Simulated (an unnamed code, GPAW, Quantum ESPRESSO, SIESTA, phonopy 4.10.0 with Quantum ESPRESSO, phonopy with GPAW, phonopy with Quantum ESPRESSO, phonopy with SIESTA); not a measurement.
# NbN (P6_3/mmc): zone-centre modes from displaced atoms

Aim: the zone-centre modes of NbN (P6_3/mmc) from the forces on displaced atoms, in more than one program.

Main program and level: Quantum ESPRESSO 7.5; DFT LDA, scalar-relativistic, plane waves, JTH PAW pseudopotentials (first level).

## (1) Starting point

Symmetry: P6_3/mmc, No. 194, hexagonal system. Conventional cell: a = 2.967 Å, b = 2.967 Å, c = 5.538 Å, α = 90.00°, β = 90.00°, γ = 120.00°. Nb has 6 N at 2.20 Å nearest. Nearest to N lie 6 Nb at 2.20 Å. Farther neighbours and most contacts between anions are not listed.

As a file:

```
CELL_PARAMETERS angstrom
2.96700 0.00000 0.00000
-1.48350 2.56950 0.00000
0.00000 0.00000 5.53800
ATOMIC_POSITIONS crystal
Nb 0.33333 0.66667 0.25000
Nb 0.66667 0.33333 0.75000
N 0.00000 0.00000 0.00000
N 0.00000 0.00000 0.50000
```

## (2) A probe with smearing

A cheap run with smearing and empty bands tells whether the crystal has a gap, which sets the smearing width and the k meshes later on.

This step: DFT LDA, scalar-relativistic, plane waves, PAW; PAW set soft_1 (unnamed code).

File input.yaml:

```yaml
crystal:
  lattice:
    - [2.967, 0.0, 0.0]
    - [-1.4835, 2.569497373, 0.0]
    - [0.0, 0.0, 5.538]
  atoms:
    - { symbol: Nb, position: [0.3333333333, 0.6666666667, 0.25] }
    - { symbol: Nb, position: [0.6666666667, 0.3333333333, 0.75] }
    - { symbol: "N", position: [0.0, 0.0, 0.0] }
    - { symbol: "N", position: [0.0, 0.0, 0.5] }
kpoints:
  mp_grid: { grid: [9, 9, 4] }
hamiltonian:
  xc: lda
  pseudopotentials: { kind: paw, paw: { folder: soft_1 }, xc_functional: pbe }
scf:
  occupations: { method: gaussian, width: 0.1 }
output:
  forces: true
  stress: true
  eigenvalues: true
```

Run with:

```bash
dft run input.yaml --threads 4 --pin off --max-ram 9216MiB --backend cpu --events-out ev --progress --plain --runs-dir out
```

Numbers of over 12 decimals in the logs are rounded to 6 here.

Log:

```text
Engine: dft, aarch64-unknown-linux-gnu
Pseudopotentials: kind: paw
Pseudopotential: Nb, paw, valence charge 13, recommended cutoff 420 eV (normal), soft_1/Nb.paw
Pseudopotential: N, paw, valence charge 5, recommended cutoff 420 eV (normal), soft_1/N.paw
Functional definition: SPW92
  exchange = slater_x
  correlation = pw_c
Crystal: 4 atoms, lattice volume = 42.220 Å³
Basis set: ecut = 420 eV, 823 PW (Γ)
Bands: 22, of which v1, the nominal top of the filled ones, is band 18 counted from 1 (17 counted from 0)
Symmetry: 24 space group operations
Space group: P63/mmc (ITA 194), of the structure as read, at distance tolerance 3.5e-5 Å
k-points: 36 of 324
Non-local potential: Nb, projectors of the file, l = 0: 3, l = 1: 2, l = 2: 2, l = 3: 1
Non-local potential: N, projectors of the file, l = 0: 2, l = 1: 2, l = 2: 1
PAW form: soft (Blöchl's): semilocal exchange-correlation on the pseudo side does not see the compensation charge
[...]
E_closure    = -0.000000  (closes the sum)
  Σ components = -9638.458166   (vs F -9638.458166, Δ=0.00e0)
--- Forces (eV/Å), atoms counted from 1 ---
  atom   1  Nb     0.00000000     0.00000000     0.00000000
  atom   2  Nb     0.00000000    -0.00000000     0.00000000
  atom   3  N      0.00000000     0.00000000     0.00000000
  atom   4  N     -0.00000000     0.00000000     0.00000000
  max |Σ_I F_I| component: 1.31e-31 eV/Å
--- Stress (GPa, compression-positive) ---
       -9.071857      -0.000000       0.000000
        0.000000      -9.071857       0.000000
        0.000000       0.000000     -10.180669
  P = ⅓ Tr σ = -9.4415 GPa (-94.415 kbar)
--- Band table (eV; the first three rows and the last of 36) ---
  k-point 0: bands = [... 14 lower, 15.9103, 17.1117, 17.2665, 18.9365, 18.9365, 20.2955, 20.2955, 20.6762]
  k-point 1: bands = [... 14 lower, 15.5914, 15.5914, 18.8214, 19.5688, 19.5688, 20.5564, 20.6165, 20.6165]
  k-point 2: bands = [... 14 lower, 15.1269, 15.1269, 19.9857, 19.9857, 20.6615, 20.6615, 20.6615, 20.6615]
  k-point 35: bands = [... 14 lower, 15.0775, 15.0775, 19.3824, 19.3824, 21.7526, 21.7526, 23.4295, 23.4295]
[key lines of the parts left out:]
SCF converged after 8 iterations
Free energy (F): -9638.458166 eV
Fermi energy:    20.013881 eV
```

It took 0.7 s on 4 threads of Arm Neoverse V1, shared host; peak memory 0.31 GiB; 2.2 s of CPU time.

Worked out from the results:

```yaml
pressure: -9.441 GPa
volume_per_atom: 10.56 Å³
gap_on_the_k_mesh: 0 eV
```

No gap opens on this mesh, so smearing is kept; the start stands at -9.4 GPa.

## (3) The level's own cell, Quantum ESPRESSO LDA

A level has its own equilibrium cell, which is sought here; levels that aren't relaxed below take the first one's cell. Plane waves with JTH PAW potentials: the basis doesn't move with the atoms and converges with the cutoff.

This step: DFT LDA, scalar-relativistic, plane waves, JTH PAW pseudopotentials (Quantum ESPRESSO 7.5).

File relax.py:

```python
import os
import numpy as np
from ase.io import read, write
from ase.calculators.espresso import Espresso, EspressoProfile
from ase.constraints import FixSymmetry
from ase.optimize import BFGS
from ase.filters import FrechetCellFilter

def calculator(label):
    return Espresso(profile=EspressoProfile(command='mpirun -n 4 pw.x -nk 4', pseudo_dir=os.path.abspath('pseudo')), directory=label,
                    pseudopotentials={'Nb': 'Nb.upf', 'N': 'N.upf'}, kpts=(18, 18, 8),
                    input_data=dict(ecutwfc=68.0, ecutrho=340.0, occupations='smearing', smearing='fd', degauss=0.00735, conv_thr=1e-10,
                                    mixing_beta=0.7, electron_maxstep=200, tprnfor=True, tstress=True))

atoms = read('POSCAR')
atoms.set_constraint(FixSymmetry(atoms, symprec=1e-3))
atoms.calc = calculator('relax')
opt = BFGS(FrechetCellFilter(atoms), trajectory='relax.traj')
if not opt.run(fmax=0.002, steps=80):
    raise RuntimeError('relaxation not converged')
print('cell', atoms.cell.cellpar().round(4), 'volume per atom', round(atoms.get_volume() / len(atoms), 4))
```

File POSCAR:

```
Nb N 
 1.0000000000000000
     2.9670000000000001    0.0000000000000000    0.0000000000000000
    -1.4835000000000000    2.5694973729999999    0.0000000000000000
     0.0000000000000000    0.0000000000000000    5.5380000000000003
 Nb  N  
   2   2
Direct
  0.3333333333000000  0.6666666667000000  0.2500000000000000
  0.6666666667000000  0.3333333333000000  0.7500000000000000
  0.0000000000000000  0.0000000000000000  0.0000000000000000
  0.0000000000000000  0.0000000000000000  0.4999999999999999
```

Run with:

```bash
python relax.py
```

Log:

```text
[clock times left out]
Step          Energy          fmax
BFGS:    0    -9625.704172        0.741267
BFGS:    1    -9625.720509        0.579072
BFGS:    2    -9625.742633        0.038527
BFGS:    3    -9625.742755        0.030143
BFGS:    4    -9625.742805        0.030414
BFGS:    5    -9625.742871        0.016428
BFGS:    6    -9625.742867        0.004657
BFGS:    7    -9625.742856        0.000640
cell [  2.9412   2.9412   5.4697  90.      90.     120.    ] volume per atom 10.2442
```

Step by step:

| step | energy less that of the first step (eV) | volume (Å³) |
| --- | --- | --- |
| 1 | 0.0000 | 42.22 |
| 2 | -0.0163 | 41.92 |
| 3 | -0.0385 | 40.94 |
| 4 | -0.0386 | 40.97 |
| 5 | -0.0386 | 40.98 |
| 6 | -0.0387 | 40.99 |
| 7 | -0.0387 | 40.98 |
| 8 | -0.0387 | 40.98 |

| conventional cell, symmetrised | before | after | change |
| --- | --- | --- | --- |
| a (Å) | 2.967 | 2.941 | -0.9 % |
| b (Å) | 2.967 | 2.941 | -0.9 % |
| c (Å) | 5.538 | 5.470 | -1.2 % |
| volume (Å³/atom) | 10.56 | 10.24 | -2.9 % |

The relaxed structure:

```
Nb N
1.0
     2.94118    0.00000    0.00000
    -1.47059    2.54714    0.00000
     0.00000    0.00000    5.46969
Nb N
2 2
Direct
  0.33333 0.66667 0.25000
  0.66667 0.33333 0.75000
  0.00000 0.00000 0.00000
  0.00000 0.00000 0.50000
```

Numbers from this step:

| Quantity | Value |
| --- | --- |
| volume per atom | 10.24 Å³ |

The cutoff is raised for this step, since the stress converges more slowly than the forces and a low one would shrink the cell.

## (4) Displaced cells, Quantum ESPRESSO LDA (own cell)

At the zone centre all cells move alike, so single atoms of the unit cell are moved, by 0.02 Å along the few directions that symmetry leaves unlike.

File forces.py:

```python
import os
import numpy as np
from ase.io import read, write
from ase.calculators.espresso import Espresso, EspressoProfile
from glob import glob

def calculator(label):
    return Espresso(profile=EspressoProfile(command='mpirun -n 4 pw.x -nk 4', pseudo_dir=os.path.abspath('pseudo')), directory=label,
                    pseudopotentials={'Nb': 'Nb.upf', 'N': 'N.upf'}, kpts=(18, 18, 8),
                    input_data=dict(ecutwfc=50.0, ecutrho=250.0, occupations='smearing', smearing='fd', degauss=0.00735, conv_thr=1e-10,
                                    mixing_beta=0.7, electron_maxstep=200, tprnfor=True, tstress=False))

forces = []
for name in sorted(glob('POSCAR-*')):
    atoms = read(name, format='vasp')
    atoms.calc = calculator(name.replace('POSCAR', 'disp'))
    forces.append(atoms.get_forces())
    print(name, 'energy', round(atoms.get_potential_energy(), 6), 'eV  largest force', round(float(abs(forces[-1]).max()), 5), 'eV/A', flush=True)
np.save('forces.npy', np.array(forces))
```

File POSCAR:

```
Nb N 
 1.0000000000000000
     2.9411801094077759    0.0000000000000000    0.0000000000000000
    -1.4705900797038876    2.5471366774188722    0.0000000000000000
     0.0000000000000000    0.0000000000000000    5.4696887000000007
 Nb  N  
   2   2
Direct
  0.3333333333333333  0.6666666666666666  0.2500000000000000
  0.6666666666666666  0.3333333333333333  0.7500000000000001
  0.0000000000000000  0.0000000000000000  0.0000000000000000
  0.0000000000000000  0.0000000000000000  0.5000000000000000
```

File displace.py:

```python
import phonopy
from phonopy.interface.calculator import read_crystal_structure, write_supercells_with_displacements

cell, info = read_crystal_structure('POSCAR', interface_mode='vasp')
ph = phonopy.Phonopy(cell, supercell_matrix=[1, 1, 1], primitive_matrix='P')
ph.generate_displacements(distance=0.02)
write_supercells_with_displacements('vasp', ph.supercell, ph.supercells_with_displacements)
ph.save('phonopy_disp.yaml')
print(len(ph.supercells_with_displacements), 'displaced supercells of', len(ph.supercell), 'atoms')
```

Run with:

```bash
python displace.py
python forces.py
```

Log:

```text
POSCAR-001 energy -9625.719209 eV  largest force 0.53124 eV/A
POSCAR-002 energy -9625.720568 eV  largest force 0.37258 eV/A
```

The largest force components lie between 0.37 and 0.53 eV/Å. The forces are taken at 50 Ry, well under the cutoff of the relaxation, so they carry a larger basis error.

## (5) From forces to phonons, Quantum ESPRESSO LDA (own cell)

Forces over shifts give the constants, symmetry fills in the rest, and the drift of the forces is removed so that the acoustic modes vanish at Γ.

File phonons.py:

```python
import numpy as np
import phonopy

ph = phonopy.load('phonopy_disp.yaml', produce_fc=False, is_nac=False)
f = np.load('forces.npy')
ph.forces = f - f.mean(axis=1, keepdims=True)
ph.produce_force_constants()
ph.symmetrize_force_constants()
ph.run_qpoints([[0, 0, 0]])
print('THz', np.round(ph.qpoints.frequencies[0], 3))
ph.set_irreps([0, 0, 0], degeneracy_tolerance=0.05)
ph.show_irreps()
```

Run with:

```bash
python phonons.py
```

Log:

```text
THz [-0.    -0.     0.     5.488  5.488 10.45  14.188 14.188 15.122 15.122
 19.435 20.245]

-------------------------------
  Irreducible representations
-------------------------------
q-point: [0. 0. 0.]
Point group: 6/mmm
Point group at q-point: 6/mmm

Original rotation matrices:

     1         2         3         4         5         6
 --------  --------  --------  --------  --------  --------
  1  0  0  -1  0  0   1 -1  0  -1  1  0   0 -1  0   0  1  0
  0  1  0   0 -1  0   1  0  0  -1  0  0   1 -1  0  -1  1  0
  0  0  1   0  0 -1   0  0  1   0  0 -1   0  0  1   0  0 -1

     7         8         9        10        11        12
 --------  --------  --------  --------  --------  --------
 -1  0  0   1  0  0  -1  1  0   1 -1  0   0  1  0   0 -1  0
  0 -1  0   0  1  0  -1  0  0   1  0  0  -1  1  0   1 -1  0
  0  0  1   0  0 -1   0  0  1   0  0 -1   0  0  1   0  0 -1

    13        14        15        16        17        18
 --------  --------  --------  --------  --------  --------
  0 -1  0   0  1  0  -1  0  0   1  0  0  -1  1  0   1 -1  0
 -1  0  0   1  0  0  -1  1  0   1 -1  0   0  1  0   0 -1  0
  0  0 -1   0  0  1   0  0 -1   0  0  1   0  0 -1   0  0  1

    19        20        21        22        23        24
 --------  --------  --------  --------  --------  --------
  0  1  0   0 -1  0   1  0  0  -1  0  0   1 -1  0  -1  1  0
  1  0  0  -1  0  0   1 -1  0  -1  1  0   0 -1  0   0  1  0
  0  0 -1   0  0  1   0  0 -1   0  0  1   0  0 -1   0  0  1

Transformation matrix:

 1.000  0.000  0.000
 0.000  1.000  0.000
 0.000  0.000  1.000

Rotation matrices after transformation matrix:

     E         i        C6        S3        C3        S6
 --------  --------  --------  --------  --------  --------
  1  0  0  -1  0  0   1 -1  0  -1  1  0   0 -1  0   0  1  0
  0  1  0   0 -1  0   1  0  0  -1  0  0   1 -1  0  -1  1  0
  0  0  1   0  0 -1   0  0  1   0  0 -1   0  0  1   0  0 -1

    C2        sgh       C3        S6        C6        S3
 --------  --------  --------  --------  --------  --------
 -1  0  0   1  0  0  -1  1  0   1 -1  0   0  1  0   0 -1  0
  0 -1  0   0  1  0  -1  0  0   1  0  0  -1  1  0   1 -1  0
  0  0  1   0  0 -1   0  0  1   0  0 -1   0  0  1   0  0 -1

   C2''       sgv       C2'       sgd      C2''       sgv
 --------  --------  --------  --------  --------  --------
  0 -1  0   0  1  0  -1  0  0   1  0  0  -1  1  0   1 -1  0
 -1  0  0   1  0  0  -1  1  0   1 -1  0   0  1  0   0 -1  0
  0  0 -1   0  0  1   0  0 -1   0  0  1   0  0 -1   0  0  1

    C2'       sgd      C2''       sgv       C2'       sgd
 --------  --------  --------  --------  --------  --------
  0  1  0   0 -1  0   1  0  0  -1  0  0   1 -1  0  -1  1  0
  1  0  0  -1  0  0   1 -1  0  -1  1  0   0 -1  0   0  1  0
  0  0 -1   0  0  1   0  0 -1   0  0  1   0  0 -1   0  0  1

Character table:

  1 (  -0.000): Not found. Try adjusting tolerance value in IRREPS.
    ( 3,   0.0) ( 3, 180.0) ( 2,   0.0) ( 2, 180.0) ( 0,   0.0) ( 0,   0.0)
    ( 1, 180.0) ( 1,   0.0) ( 0,   0.0) ( 0,   0.0) ( 2,   0.0) ( 2, 180.0)
    ( 1, 180.0) ( 1,   0.0) ( 1, 180.0) ( 1,   0.0) ( 1, 180.0) ( 1,   0.0)
    ( 1, 180.0) ( 1,   0.0) ( 1, 180.0) ( 1,   0.0) ( 1, 180.0) ( 1,   0.0)

  4 (   5.488): E2g
    ( 2,   0.0) ( 2,   0.0) ( 1, 180.0) ( 1, 180.0) ( 1, 180.0) ( 1, 180.0)
    ( 2,   0.0) ( 2,   0.0) ( 1, 180.0) ( 1, 180.0) ( 1, 180.0) ( 1, 180.0)
    ( 0,   0.0) ( 0,   0.0) ( 0,   0.0) ( 0,   0.0) ( 0,   0.0) ( 0,   0.0)
    ( 0,   0.0) ( 0,   0.0) ( 0,   0.0) ( 0,   0.0) ( 0,   0.0) ( 0,   0.0)

  6 (  10.450): B1g
    ( 1,   0.0) ( 1,   0.0) ( 1, 180.0) ( 1, 180.0) ( 1,   0.0) ( 1,   0.0)
    ( 1, 180.0) ( 1, 180.0) ( 1,   0.0) ( 1,   0.0) ( 1, 180.0) ( 1, 180.0)
    ( 1, 180.0) ( 1, 180.0) ( 1,   0.0) ( 1,   0.0) ( 1, 180.0) ( 1, 180.0)
    ( 1,   0.0) ( 1,   0.0) ( 1, 180.0) ( 1, 180.0) ( 1,   0.0) ( 1,   0.0)

  7 (  14.188): E1u
    ( 2,   0.0) ( 2, 180.0) ( 1,   0.0) ( 1, 180.0) ( 1, 180.0) ( 1,   0.0)
    ( 2, 180.0) ( 2,   0.0) ( 1, 180.0) ( 1,   0.0) ( 1,   0.0) ( 1, 180.0)
    ( 0,   0.0) ( 0,   0.0) ( 0,   0.0) ( 0,   0.0) ( 0,   0.0) ( 0,   0.0)
    ( 0,   0.0) ( 0,   0.0) ( 0,   0.0) ( 0,   0.0) ( 0,   0.0) ( 0,   0.0)

  9 (  15.122): E2u
[...]
11 (  19.435): A2u
    ( 1,   0.0) ( 1, 180.0) ( 1,   0.0) ( 1, 180.0) ( 1,   0.0) ( 1, 180.0)
    ( 1,   0.0) ( 1, 180.0) ( 1,   0.0) ( 1, 180.0) ( 1,   0.0) ( 1, 180.0)
    ( 1, 180.0) ( 1,   0.0) ( 1, 180.0) ( 1,   0.0) ( 1, 180.0) ( 1,   0.0)
    ( 1, 180.0) ( 1,   0.0) ( 1, 180.0) ( 1,   0.0) ( 1, 180.0) ( 1,   0.0)

 12 (  20.245): B2u
    ( 1,   0.0) ( 1, 180.0) ( 1, 180.0) ( 1,   0.0) ( 1,   0.0) ( 1, 180.0)
    ( 1, 180.0) ( 1,   0.0) ( 1,   0.0) ( 1, 180.0) ( 1, 180.0) ( 1,   0.0)
    ( 1,   0.0) ( 1, 180.0) ( 1, 180.0) ( 1,   0.0) ( 1,   0.0) ( 1, 180.0)
    ( 1, 180.0) ( 1,   0.0) ( 1,   0.0) ( 1, 180.0) ( 1, 180.0) ( 1,   0.0)
```

Worked out from the results:

```
highest optical zone-centre mode (no LO-TO term) : 675.3 cm⁻¹
lowest optical zone-centre mode                  : 183.1 cm⁻¹
```

No LO-TO term; unit eigenvectors of the mass-weighted matrix. Modes at Γ, with each element's share of the kinetic energy:

| mode | frequency (cm⁻¹) | Nb % | N % |
| --- | --- | --- | --- |
| 1 | 0.0 | 87 | 13 |
| 2 | 0.0 | 87 | 13 |
| 3 | 0.0 | 87 | 13 |
| 4 | 183.1 | 100 | 0 |
| 5 | 183.1 | 100 | 0 |
| 6 | 348.6 | 100 | 0 |
| 7 | 473.2 | 13 | 87 |
| 8 | 473.2 | 13 | 87 |
| 9 | 504.4 | 0 | 100 |
| 10 | 504.4 | 0 | 100 |
| 11 | 648.3 | 13 | 87 |
| 12 | 675.3 | 0 | 100 |

Displacements in mode 5 (183.1 cm⁻¹), the largest set to 1:
```
Nb1 -1.00  0.96  0.00
Nb2  1.00 -0.96  0.00
N3   0.00  0.00  0.00
N4   0.00  0.00  0.00
```

Displacements in mode 7 (473.2 cm⁻¹), the largest set to 1:
```
Nb1 -0.15  0.04  0.00
Nb2 -0.15  0.04  0.00
N3   1.00 -0.27  0.00
N4   1.00 -0.27  0.00
```

The lowest optical mode at Γ lies at 183 cm⁻¹.

## (6) Relaxing the cell, GPAW LDA

A level has its own equilibrium cell, which is sought here; levels that aren't relaxed below take the first one's cell. Plane waves don't move with the atoms and converge with the cutoff; the PAW setups add fixed atomic parts.

This step: DFT LDA, scalar-relativistic, plane waves, GPAW PAW setups (GPAW 26.7.0).

File relax.py:

```python
import os
import numpy as np
from ase.io import read, write
from gpaw import GPAW, PW, FermiDirac
from ase.constraints import FixSymmetry
from ase.optimize import BFGS
from ase.filters import FrechetCellFilter

def calculator(label):
    return GPAW(mode=PW(850), xc='LDA', kpts={'size': (18, 18, 8), 'gamma': True}, occupations=FermiDirac(0.1),
                convergence={'forces': 1e-4, 'density': 1e-7}, maxiter=200, txt=label + '.txt')

atoms = read('POSCAR')
atoms.set_constraint(FixSymmetry(atoms, symprec=1e-3))
atoms.calc = calculator('relax')
opt = BFGS(FrechetCellFilter(atoms), trajectory='relax.traj')
if not opt.run(fmax=0.002, steps=80):
    raise RuntimeError('relaxation not converged')
print('cell', atoms.cell.cellpar().round(4), 'volume per atom', round(atoms.get_volume() / len(atoms), 4))
```

POSCAR is that of step 4.

Run with:

```bash
mpirun -n 4 gpaw python relax.py
```

Log:

```text
[clock times left out]
Step          Energy          fmax
BFGS:    0      -47.019947        0.218033
BFGS:    1      -47.021351        0.167323
BFGS:    2      -47.022885        0.004799
BFGS:    3      -47.022892        0.005209
BFGS:    4      -47.022899        0.004717
BFGS:    5      -47.022900        0.002358
BFGS:    6      -47.022895        0.000455
cell [  2.9329   2.9329   5.451   90.      90.     120.    ] volume per atom 10.1518
cell [  2.9329   2.9329   5.451   90.      90.     120.    ] volume per atom 10.1518
cell [  2.9329   2.9329   5.451   90.      90.     120.    ] volume per atom 10.1518
cell [  2.9329   2.9329   5.451   90.      90.     120.    ] volume per atom 10.1518
```

The steps of the relaxation:

| step | energy less that of the first step (eV) | volume (Å³) |
| --- | --- | --- |
| 1 | 0.0000 | 40.98 |
| 2 | -0.0014 | 40.89 |
| 3 | -0.0029 | 40.60 |
| 4 | -0.0029 | 40.61 |
| 5 | -0.0030 | 40.61 |
| 6 | -0.0030 | 40.61 |
| 7 | -0.0029 | 40.61 |

| conventional cell, symmetrised | before | after | change |
| --- | --- | --- | --- |
| a (Å) | 2.941 | 2.933 | -0.3 % |
| b (Å) | 2.941 | 2.933 | -0.3 % |
| c (Å) | 5.470 | 5.451 | -0.3 % |
| volume (Å³/atom) | 10.24 | 10.15 | -0.9 % |

Final coordinates:

```cif
data_structure
_symmetry_space_group_name_H-M 'P 1'
_symmetry_Int_Tables_number 1
_cell_length_a 2.9329
_cell_length_b 2.9329
_cell_length_c 5.4510
_cell_angle_alpha 90.000
_cell_angle_beta 90.000
_cell_angle_gamma 120.000
_cell_volume 40.61
loop_
_atom_site_label
_atom_site_type_symbol
_atom_site_fract_x
_atom_site_fract_y
_atom_site_fract_z
_atom_site_occupancy
Nb1 Nb 0.33333 0.66667 0.25000 1
Nb2 Nb 0.66667 0.33333 0.75000 1
N3 N 0.00000 0.00000 0.00000 1
N4 N 0.00000 0.00000 0.50000 1
```

Worked out from the results:

- volume per atom: 10.15 Å³

Its volume is 0.9 % below that of the first level. The cutoff is raised for this step, since the stress converges more slowly than the forces and a low one would shrink the cell.

(Part 1 of 2 ends here.)

[Host names and launcher messages were left out of these logs when they were recorded.]

[Logs are printed without paths, hosts, clocks, repeated set-up lines and the standing remarks that a program may print on its own settings, such as how far it seeks lower states.]

[Hosts, paths, dates, database ids (printed as entryN), source tags and the programs' standing remarks are cut or masked in the printed files.]
